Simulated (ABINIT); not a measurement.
**RbH (Fm-3m): G0W0 in ABINIT against the wavefunction cutoff in GW**

How does the gap of RbH (Fm-3m) converge in the wavefunction cutoff in GW?

Program: ABINIT 10.8.3. Level of theory: LDA and many-body steps on it, plane waves. Results are calculated unless marked as measured.

The database entry behind the starting cell differs from later determinations by our own check (0.1 to 0.3 % short, probably kX units), so it need not match the best structure at ambient conditions.

**1. The structure**

Symmetry: Fm-3m, No. 225, cubic system. The conventional cell has a = 6.037 Å, b = 6.037 Å, c = 6.037 Å, α = 90.00°, β = 90.00°, γ = 90.00°. Rb has 6 H at 3.02 Å nearest. H has 6 Rb at 3.02 Å nearest. Farther neighbours are not listed.

The cell and positions come from the Crystallography Open Database and are kept as given unless a step says otherwise.

**2. Screening, 4×4×4 mesh, 36 bands, screening to 106.1 eV**

This step: ABINIT 10.8.3; RPA screening on LDA, plane waves, norm-conserving pseudopotentials.

The RPA dielectric matrix is built and inverted for each q.

Input file run.abi:

```
acell 3*1.0 Angstrom
rprim 
  0.000000000000 3.018500000000 3.018500000000
  3.018500000000 0.000000000000 3.018500000000
  3.018500000000 3.018500000000 0.000000000000
ntypat 2
znucl 37 1
natom 2
typat 1 2
xred 
  0.000000000000 0.000000000000 0.000000000000
  0.500000000000 0.500000000000 0.500000000000
pp_dirpath "pseudos"
pseudos "Rb.upf, H.upf"
ecut 31
ngkpt 4 4 4
nshiftk 1
shiftk 0 0 0
kptopt 1
chksymbreak 0
istwfk *1
occopt 1
irdwfk 1
optdriver 3
nband 36
ecuteps 3.9
inclvkb 2
awtr 1
symchi 1
ecutwfn 9.3
indata_prefix "in"
outdata_prefix "out"
tmpdata_prefix "tmp"
```

Run with:

```console
OMP_NUM_THREADS=1 mpirun -n 4 abinit run.abi > log
```

What it wrote:

```text
.Version 10.8.3 of ABINIT. v10.8.2 released Aug 2026.

 Symmetries : space group Fm -3 m (#225); Bravais cF (face-center cubic)
[... echo of the input left out ...]
== DATASET  1 ==================================================================
-   mpi_nproc: 4, omp_nthreads: 1 (-1 if OMP is not activated)

--- !DatasetInfo
iteration_state: {dtset: 1, }
dimensions: {natom: 2, nkpt: 8, mband: 36, nsppol: 1, nspinor: 1, nspden: 1, mpw: 531, }
cutoff_energies: {ecut:   9.3, pawecutdg:  -1.0, }
electrons: {nelect:   1.00000000E+01, charge:   0.00000000E+00, occopt:   1.00000000E+00, tsmear:   1.00000000E-02, }

 SCREENING: Calculation of the susceptibility and dielectric matrices

 Based on a program developped by R.W. Godby, V. Olevano, G. Onida, and L. Reining.
 Incorporated in ABINIT by V. Olevano, G.-M. Rignanese, and M. Torrent.
.Using double precision arithmetic ; gwpc =  8

[... cell and pseudopotentials left out ...]
--------------------------------------------------------------------------------

 ==== K-mesh for the wavefunctions ====
 Number of points in the irreducible wedge :     8
[... list of points left out ...]
 Together with 48 symmetry operations and time-reversal symmetry
 yields    64 points in the full Brillouin Zone.

 ==== Q-mesh for the screening function ====
 Number of points in the irreducible wedge :     8
[... list of points left out ...]
 Together with 48 symmetry operations and time-reversal symmetry
 yields    64 points in the full Brillouin Zone.

 setmesh: FFT mesh size selected  =    18x   18x   18
          total number of points  =         5832

 vcoul_init : cutoff-mode = AUXILIARY_FUNCTION
 q-points for optical limit:   1
     1)      0.000010    0.000020    0.000030

- screening: taking advantage of time-reversal symmetry
- Maximum band index for partially occupied states nbvw = 5
- Remaining bands to be divided among processors   nbcw = 31
- Number of bands treated by each node ~7

 Number of electrons calculated from density =    9.9894; Expected =   10.0000
 average of density, n =  0.026912
 r_s =    2.0701
 omega_plasma =   15.8244 [eV]

 calculating chi0 at frequencies [eV] :
  1    0.000000E+00    0.000000E+00
  2    0.000000E+00    1.582437E+01

--------------------------------------------------------------------------------
  q-point number  1        q = ( 0.000000, 0.000000, 0.000000) [r.l.u.]
--------------------------------------------------------------------------------
[... chi0 elements left out ...]
 For q-point:  0.000010 0.000020 0.000030
  dielectric constant =   2.8861
  dielectric constant without local fields =   3.3051

  Average fulfillment of the sum rule on Im[epsilon] for q-point    1 :     63.60  [%]
[... wings left out ...]
  q-point number  2        q = ( 0.250000, 0.000000, 0.000000) [r.l.u.]
--------------------------------------------------------------------------------
[... chi0 elements left out ...]
  Average fulfillment of the sum rule on Im[epsilon] for q-point    2 :     84.72  [%]

 [... 6 further q-points ...]
```

It took 2.5 s on 4 MPI ranks of Arm Neoverse V2, shared host; peak memory 0.07 GiB; 9.8 s of CPU time.

This step gave:

| Quantity | Value |
| --- | --- |
| ε∞ with local fields, on this mesh, along the program's q direction | 2.886 |
| the same without local fields | 3.305 |
| plasma frequency | 15.82 eV |
| plane waves in the screening matrix | 137 |

Local fields lower ε∞ by 13 %.

**3. 9.3 Ha**

This step: G0W0 on LDA, plane waves, norm-conserving pseudopotentials.

run.abi: that of step 2 with these lines changed.

```diff
@@ -23,8 +23,17 @@
 irdwfk 1
-optdriver 3
+optdriver 4
 nband 36
+gwcalctyp 0
+ecutsigx 9.3
+symsigma 1
+nkptgw 2
+kptgw 
+  0.5000000000 0.0000000000 0.0000000000
+  0.0000000000 0.0000000000 0.0000000000
+bdgw 
+  3 8
+  2 9
 ecuteps 3.9
-inclvkb 2
-awtr 1
-symchi 1
+irdscr 1
+ppmodel 1
 ecutwfn 9.3
```

What it wrote:

```text
.Version 10.8.3 of ABINIT. v10.8.2 released Aug 2026.

 Symmetries : space group Fm -3 m (#225); Bravais cF (face-center cubic)
[... echo of the input left out ...]
== DATASET  1 ==================================================================
-   mpi_nproc: 4, omp_nthreads: 1 (-1 if OMP is not activated)

--- !DatasetInfo
iteration_state: {dtset: 1, }
dimensions: {natom: 2, nkpt: 8, mband: 36, nsppol: 1, nspinor: 1, nspden: 1, mpw: 531, }
cutoff_energies: {ecut:   9.3, pawecutdg:  -1.0, }
electrons: {nelect:   1.00000000E+01, charge:   0.00000000E+00, occopt:   1.00000000E+00, tsmear:   1.00000000E-02, }

 SIGMA: Calculation of the GW corrections

 Based on a program developped by R.W. Godby, V. Olevano, G. Onida, and L. Reining.
 Incorporated in ABINIT by V. Olevano, G.-M. Rignanese, and M. Torrent.
.Using double precision arithmetic ; gwpc =  8

[... cell and pseudopotentials left out ...]
--------------------------------------------------------------------------------

 ==== K-mesh for the wavefunctions ====
 Number of points in the irreducible wedge :     8
[... list of points left out ...]
 Together with 48 symmetry operations and time-reversal symmetry
 yields    64 points in the full Brillouin Zone.

 ==== Q-mesh for screening function ====
 Number of points in the irreducible wedge :     8
[... list of points left out ...]
 Together with 48 symmetry operations and time-reversal symmetry
 yields    64 points in the full Brillouin Zone.

 vcoul_init : cutoff-mode = AUXILIARY_FUNCTION
 q-points for optical limit:   1
     1)      0.000010    0.000020    0.000030
 setmesh: FFT mesh size selected  =    24x   24x   24
          total number of points  =        13824

 Number of electrons calculated from density =    9.9894; Expected =   10.0000
 average of density, n =  0.026912
 r_s =    2.0701
 omega_plasma =   15.8244 [eV]

 === KS Band Gaps ===
  >>>> For spin  1
   Minimum direct gap =   2.5356 [eV], located at k-point      :   0.5000  0.0000  0.0000
   Fundamental gap    =   2.5356 [eV], Top of valence bands at :   0.5000  0.0000  0.0000
                                       Bottom of conduction at :   0.5000  0.0000  0.0000
 SIGMA fundamental parameters:
 PLASMON POLE MODEL  1
 number of plane-waves for SigmaX                  531
 number of plane-waves for SigmaC and W            137
 number of plane-waves for wavefunctions           531
 number of bands                                    36
 number of independent spin polarizations            1
 number of spinorial components                      1
 number of k-points in IBZ                           8
 number of q-points in IBZ                           8
 number of symmetry operations                      48
 number of k-points in BZ                           64
 number of q-points in BZ                           64
 number of frequencies for dSigma/dE                 9
 frequency step for dSigma/dE [eV]                0.25
 number of omega for Sigma on real axis              0
 max omega for Sigma on real axis  [eV]           0.00
 zcut for avoiding poles [eV]                     0.10

 EPSILON^-1 parameters (SCR file):
 dimension of the eps^-1 matrix on file            137
 dimension of the eps^-1 matrix used               137
 number of plane-waves for wavefunctions           531
 number of bands                                    36
 number of q-points in IBZ                           8
 number of frequencies                               2
 number of real frequencies                          1
 number of imag frequencies                          1

 matrix elements of self-energy operator (all in [eV])

 Perturbative Calculation

--- !SelfEnergy_ee
iteration_state: {dtset: 1, }
kpoint     : [   0.500,    0.000,    0.000, ]
spin       : 1
KS_gap     :    2.536
QP_gap     :    4.950
Delta_QP_KS:    2.414
data: !SigmaeeData |
     Band     E0 <VxcDFT>   SigX SigC(E0)      Z dSigC/dE  Sig(E)    E-E0       E
        3 -10.629 -15.087 -20.802   3.165   0.777  -0.286 -17.070  -1.983 -12.612
        4 -10.629 -15.087 -20.802   3.165   0.777  -0.286 -17.070  -1.983 -12.612
        5  -0.550 -10.015 -13.401   1.730   0.783  -0.278 -11.312  -1.296  -1.846
        6   1.985  -6.846  -2.775  -2.736   0.838  -0.193  -5.728   1.118   3.103
        7   5.472  -8.412  -3.517  -2.899   0.829  -0.206  -6.758   1.655   7.127
        8   5.472  -8.412  -3.517  -2.899   0.829  -0.206  -6.758   1.655   7.127

--- !SelfEnergy_ee
iteration_state: {dtset: 1, }
kpoint     : [   0.000,    0.000,    0.000, ]
spin       : 1
KS_gap     :    8.543
QP_gap     :   11.072
Delta_QP_KS:    2.529
data: !SigmaeeData |
     Band     E0 <VxcDFT>   SigX SigC(E0)      Z dSigC/dE  Sig(E)    E-E0       E
[...]
7   6.044  -8.473  -3.305  -3.066   0.824  -0.214  -6.740   1.733   7.776
        8   6.044  -8.473  -3.305  -3.066   0.824  -0.214  -6.740   1.733   7.776
        9   6.044  -8.473  -3.305  -3.066   0.824  -0.214  -6.740   1.733   7.776

== END DATASET(S) ==============================================================
================================================================================

 -outvars: echo values of variables after computation  --------
           etotal      0.0000000000E+00
            nband          36
             nkpt           8
          spgroup         225
 [... the other variables as echoed above ...]

 Calculation completed.
```

Run time: 2.7 s. Hardware: 4 MPI ranks; peak memory 0.08 GiB; 10 s of CPU time.

This step gave:

* G0W0 gap on the points computed: 4.949 eV
* starting gap on the mesh: 2.536 eV
* k of the valence top: 0.5, 0, 0
* k of the conduction bottom: 0.5, 0, 0
* Z at the valence top: 0.783
* Z at the conduction bottom: 0.838
* least direct G0W0 gap on the computed points: 4.949 eV

**4. Screening, 4×4×4 mesh, 36 bands, screening to 106.1 eV**

This step: RPA screening on LDA, plane waves, norm-conserving pseudopotentials.

run.abi: that of step 3 with these lines changed.

```diff
@@ -23,18 +23,9 @@
 irdwfk 1
-optdriver 4
+optdriver 3
 nband 36
-gwcalctyp 0
-ecutsigx 9.3
-symsigma 1
-nkptgw 2
-kptgw 
-  0.5000000000 0.0000000000 0.0000000000
-  0.0000000000 0.0000000000 0.0000000000
-bdgw 
-  3 8
-  2 9
 ecuteps 3.9
-irdscr 1
-ppmodel 1
-ecutwfn 9.3
+inclvkb 2
+awtr 1
+symchi 1
+ecutwfn 15.5
 indata_prefix "in"
```

What it wrote:

```text
.Version 10.8.3 of ABINIT. v10.8.2 released Aug 2026.

 Symmetries : space group Fm -3 m (#225); Bravais cF (face-center cubic)
[... echo of the input left out ...]
== DATASET  1 ==================================================================
-   mpi_nproc: 4, omp_nthreads: 1 (-1 if OMP is not activated)

--- !DatasetInfo
iteration_state: {dtset: 1, }
dimensions: {natom: 2, nkpt: 8, mband: 36, nsppol: 1, nspinor: 1, nspden: 1, mpw: 1106, }
cutoff_energies: {ecut:  15.5, pawecutdg:  -1.0, }
electrons: {nelect:   1.00000000E+01, charge:   0.00000000E+00, occopt:   1.00000000E+00, tsmear:   1.00000000E-02, }

 SCREENING: Calculation of the susceptibility and dielectric matrices

 Based on a program developped by R.W. Godby, V. Olevano, G. Onida, and L. Reining.
 Incorporated in ABINIT by V. Olevano, G.-M. Rignanese, and M. Torrent.
.Using double precision arithmetic ; gwpc =  8

[... cell and pseudopotentials left out ...]
--------------------------------------------------------------------------------

 ==== K-mesh for the wavefunctions ====
 Number of points in the irreducible wedge :     8
[... list of points left out ...]
 Together with 48 symmetry operations and time-reversal symmetry
 yields    64 points in the full Brillouin Zone.

 ==== Q-mesh for the screening function ====
 Number of points in the irreducible wedge :     8
[... list of points left out ...]
 Together with 48 symmetry operations and time-reversal symmetry
 yields    64 points in the full Brillouin Zone.

 setmesh: FFT mesh size selected  =    24x   24x   24
          total number of points  =        13824

 vcoul_init : cutoff-mode = AUXILIARY_FUNCTION
 q-points for optical limit:   1
     1)      0.000010    0.000020    0.000030

- screening: taking advantage of time-reversal symmetry
- Maximum band index for partially occupied states nbvw = 5
- Remaining bands to be divided among processors   nbcw = 31
- Number of bands treated by each node ~7

 Number of electrons calculated from density =    9.9995; Expected =   10.0000
 average of density, n =  0.026939
 r_s =    2.0694
 omega_plasma =   15.8323 [eV]

 calculating chi0 at frequencies [eV] :
  1    0.000000E+00    0.000000E+00
  2    0.000000E+00    1.583231E+01

--------------------------------------------------------------------------------
  q-point number  1        q = ( 0.000000, 0.000000, 0.000000) [r.l.u.]
--------------------------------------------------------------------------------
[... chi0 elements left out ...]
 For q-point:  0.000010 0.000020 0.000030
  dielectric constant =   2.8973
  dielectric constant without local fields =   3.3157

  Average fulfillment of the sum rule on Im[epsilon] for q-point    1 :     63.64  [%]
[... wings left out ...]
  q-point number  2        q = ( 0.250000, 0.000000, 0.000000) [r.l.u.]
--------------------------------------------------------------------------------
[... chi0 elements left out ...]
  Average fulfillment of the sum rule on Im[epsilon] for q-point    2 :     84.75  [%]

 [... 6 further q-points ...]
```

Elapsed: 3.3 s, on 4 MPI ranks; peak memory 0.36 GiB; 13 s of CPU time.

This step gave:

* ε∞ with local fields, on this mesh, along the program's q direction: 2.897
* the same without local fields: 3.316
* plasma frequency: 15.83 eV
* plane waves in the screening matrix: 137

**5. 15.5 Ha**

The self-energy is evaluated for the states that the input lists, and the levels follow from it, in one-shot runs by the linearised quasiparticle equation.

This step: G0W0 on LDA, plane waves, norm-conserving pseudopotentials.

run.abi: that of step 4 with these lines changed.

```diff
@@ -23,8 +23,17 @@
 irdwfk 1
-optdriver 3
+optdriver 4
 nband 36
+gwcalctyp 0
+ecutsigx 15.5
+symsigma 1
+nkptgw 2
+kptgw 
+  0.5000000000 0.0000000000 0.0000000000
+  0.0000000000 0.0000000000 0.0000000000
+bdgw 
+  3 8
+  2 9
 ecuteps 3.9
-inclvkb 2
-awtr 1
-symchi 1
+irdscr 1
+ppmodel 1
 ecutwfn 15.5
```

What it wrote:

```text
.Version 10.8.3 of ABINIT. v10.8.2 released Aug 2026.

 Symmetries : space group Fm -3 m (#225); Bravais cF (face-center cubic)
[... echo of the input left out ...]
== DATASET  1 ==================================================================
-   mpi_nproc: 4, omp_nthreads: 1 (-1 if OMP is not activated)

--- !DatasetInfo
iteration_state: {dtset: 1, }
dimensions: {natom: 2, nkpt: 8, mband: 36, nsppol: 1, nspinor: 1, nspden: 1, mpw: 1106, }
cutoff_energies: {ecut:  15.5, pawecutdg:  -1.0, }
electrons: {nelect:   1.00000000E+01, charge:   0.00000000E+00, occopt:   1.00000000E+00, tsmear:   1.00000000E-02, }

 SIGMA: Calculation of the GW corrections

 Based on a program developped by R.W. Godby, V. Olevano, G. Onida, and L. Reining.
 Incorporated in ABINIT by V. Olevano, G.-M. Rignanese, and M. Torrent.
.Using double precision arithmetic ; gwpc =  8

[... cell and pseudopotentials left out ...]
--------------------------------------------------------------------------------

 ==== K-mesh for the wavefunctions ====
 Number of points in the irreducible wedge :     8
[... list of points left out ...]
 Together with 48 symmetry operations and time-reversal symmetry
 yields    64 points in the full Brillouin Zone.

 ==== Q-mesh for screening function ====
 Number of points in the irreducible wedge :     8
[... list of points left out ...]
 Together with 48 symmetry operations and time-reversal symmetry
 yields    64 points in the full Brillouin Zone.

 vcoul_init : cutoff-mode = AUXILIARY_FUNCTION
 q-points for optical limit:   1
     1)      0.000010    0.000020    0.000030
 setmesh: FFT mesh size selected  =    30x   30x   30
          total number of points  =        27000

 Number of electrons calculated from density =    9.9995; Expected =   10.0000
[...]
number of omega for Sigma on real axis              0
 max omega for Sigma on real axis  [eV]           0.00
 zcut for avoiding poles [eV]                     0.10

 EPSILON^-1 parameters (SCR file):
 dimension of the eps^-1 matrix on file            137
 dimension of the eps^-1 matrix used               137
 number of plane-waves for wavefunctions          1067
 number of bands                                    36
 number of q-points in IBZ                           8
 number of frequencies                               2
 number of real frequencies                          1
 number of imag frequencies                          1

 matrix elements of self-energy operator (all in [eV])

 Perturbative Calculation

--- !SelfEnergy_ee
iteration_state: {dtset: 1, }
kpoint     : [   0.500,    0.000,    0.000, ]
spin       : 1
KS_gap     :    2.536
QP_gap     :    4.946
Delta_QP_KS:    2.410
data: !SigmaeeData |
     Band     E0 <VxcDFT>   SigX SigC(E0)      Z dSigC/dE  Sig(E)    E-E0       E
        3 -10.629 -15.142 -20.883   3.175   0.779  -0.283 -17.141  -2.000 -12.629
        4 -10.629 -15.142 -20.883   3.175   0.779  -0.283 -17.141  -2.000 -12.629
        5  -0.550 -10.045 -13.438   1.735   0.783  -0.278 -11.343  -1.298  -1.849
[...]
--- !SelfEnergy_ee
iteration_state: {dtset: 1, }
kpoint     : [   0.000,    0.000,    0.000, ]
spin       : 1
KS_gap     :    8.543
QP_gap     :   11.051
Delta_QP_KS:    2.508
data: !SigmaeeData |
     Band     E0 <VxcDFT>   SigX SigC(E0)      Z dSigC/dE  Sig(E)    E-E0       E
[...]
8   6.044  -8.471  -3.307  -3.063   0.823  -0.215  -6.742   1.729   7.772
        9   6.044  -8.471  -3.307  -3.063   0.823  -0.215  -6.742   1.729   7.772

== END DATASET(S) ==============================================================
================================================================================

 -outvars: echo values of variables after computation  --------
           etotal      0.0000000000E+00
            nband          36
             nkpt           8
          spgroup         225
 [... the other variables as echoed above ...]

 Calculation completed.
```

Run time: 2.9 s. Hardware: 4 MPI ranks; peak memory 0.1 GiB; 11 s of CPU time.

Numbers from this step:

```
G0W0 gap on the points computed              : 4.946 eV
starting gap on the mesh                     : 2.536 eV
k of the valence top                         : 0.5, 0, 0
k of the conduction bottom                   : 0.5, 0, 0
Z at the valence top                         : 0.783
Z at the conduction bottom                   : 0.838
least direct G0W0 gap on the computed points : 4.946 eV
```

The gap on the mesh goes from 2.54 eV to 4.95 eV, a correction of +2.41 eV.

(Continued in part 2 of 2.)

[Paths, hosts, dates, memory and timing lines, banners, echoed tables and standing remarks are left out of the program output.]

[Logs are printed without paths, hosts, clocks, repeated set-up lines and the standing remarks that a program may print on its own settings, such as how far it seeks lower states.]

[Runs of the session that timed out or met a known fault of the program may be left out.]

[Hosts, paths, dates, database ids (printed as entryN), source tags and the programs' standing remarks are cut or masked in the printed files.]

[G0W0 gaps are taken among the corrected bands and points alone; a level outside them can change the order at an edge.]

[Where the unnamed code stands beside ABINIT at settings called matched, ABINIT's density can come from a denser mesh and the files from another edition; pairs whose starting gaps differed by over 0.03 eV were left out, so agreement reads better than it is.]
